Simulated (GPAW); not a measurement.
Consider KBiO3 (Pm-3m).

```xyz
5
Lattice="4.2842 0.0000 0.0000 0.0000 4.2842 0.0000 0.0000 0.0000 4.2842" Properties=species:S:1:pos:R:3 pbc="T T T"
Bi    2.1421    2.1421    2.1421
K     0.0000    0.0000    0.0000
O     0.0000    2.1421    2.1421
O     2.1421    0.0000    2.1421
O     2.1421    2.1421    0.0000
```

Absorber: atom 2, with 12 O at 3.03 Å (cuboctahedral, site symmetry m-3m). Method: GPAW, LDA, excited-electron core hole (neutral cell), 20-atom cell with 7.4 Å between holes, 5×5×5 k points, dipole transitions, Gaussian full width 0.9 eV up to 4 eV, rising linearly to 3.5 eV at 25 eV, without spin-orbit coupling.

Question: Where do the maxima of the K K edge fall?

Main maxima up to 30 eV above the zero (height): 10.4 eV (3.99) and 24.3 eV (1.60). A K edge sees empty p states on the absorber. The total-energy difference is 3608.35 eV. One term is added: -19.73 eV, since the hole is spin-paired here and a spin-polarised one costs that much less in the free atom (computed apart). The photon energy is then 3588.62 eV. The tabulated edge of the element is 3608.4 eV. The functional leaves an error in such absolute values: in the free atom LDA prices this hole 11.1 eV below PBE (computed apart), and PBE is itself good to a few eV.

The K K spectrum (energy from the lowest empty level; intensity scaled to a mean of 1 over the first 20 eV):

| E (eV) | intensity |
| --- | --- |
| -2.0 | 0.00 |
| -1.0 | 0.00 |
| 0.0 | 0.00 |
| 1.0 | 0.00 |
| 2.0 | 0.00 |
| 3.0 | 0.00 |
| 4.0 | 0.00 |
| 5.0 | 0.05 |
| 6.0 | 0.51 |
| 7.0 | 1.43 |
| 8.0 | 2.05 |
| 9.0 | 2.38 |
| 10.0 | 3.75 |
| 11.0 | 3.35 |
| 12.0 | 1.71 |
| 13.0 | 0.83 |
| 14.0 | 0.36 |
| 15.0 | 0.43 |
| 16.0 | 0.64 |
| 17.0 | 0.70 |
| 18.0 | 0.67 |
| 19.0 | 0.71 |
| 20.0 | 0.77 |
| 21.0 | 0.85 |
| 22.0 | 1.04 |
| 23.0 | 1.35 |
| 24.0 | 1.58 |
| 25.0 | 1.53 |
| 26.0 | 1.35 |
| 27.0 | 1.30 |
| 28.0 | 1.37 |
| 29.0 | 1.41 |
| 30.0 | 1.39 |
| 31.0 | 1.35 |
| 32.0 | 1.35 |

The unit cell's mesh shows no gap over 0.35 eV. That is right for a metallic compound; for a small-gap or correlated insulator it would be the fault of the functional or of the assumed magnetic order, and the hole would be screened too well. Lifetime broadening is put in by hand, and intensities beyond about 20 eV depend on it and on the partial waves. The structure is a computed Materials Project entry and may be a hypothetical form.

Measured cost of the runs behind these results (GPAW, LDA, KBiO3, cutoff 500 eV), all on 4 MPI ranks of Arm Neoverse V2, shared host:

| run | atoms | k-mesh | spectrum's k-mesh | empty bands | core hole | wall time |
| --- | --- | --- | --- | --- | --- | --- |
| SCF | 5 | 6×6×6 | – | – | – | 7.9 s |
| core-level spectrum | 20 | 4×4×4 | 5×5×5 | 189 | XCH | 5.1 min |

[Banner, clock and machine lines of the logs are left out without a mark of their own.]

[Logs are printed without paths, hosts, clocks, repeated set-up lines and the standing remarks that a program may print on its own settings, such as how far it seeks lower states.]

[Hosts, paths, dates, database ids (printed as entryN), source tags and the programs' standing remarks are cut or masked in the printed files.]

[Lists of maxima count a maximum above −3 eV only where it reaches 4 % of the highest in the window and stands out from its surroundings by 2 % of it (1.5 % where it reaches 55 %); shoulders and weaker maxima are passed over, and of the rest the first, up to two pre-edge ones and the few strongest are named.]
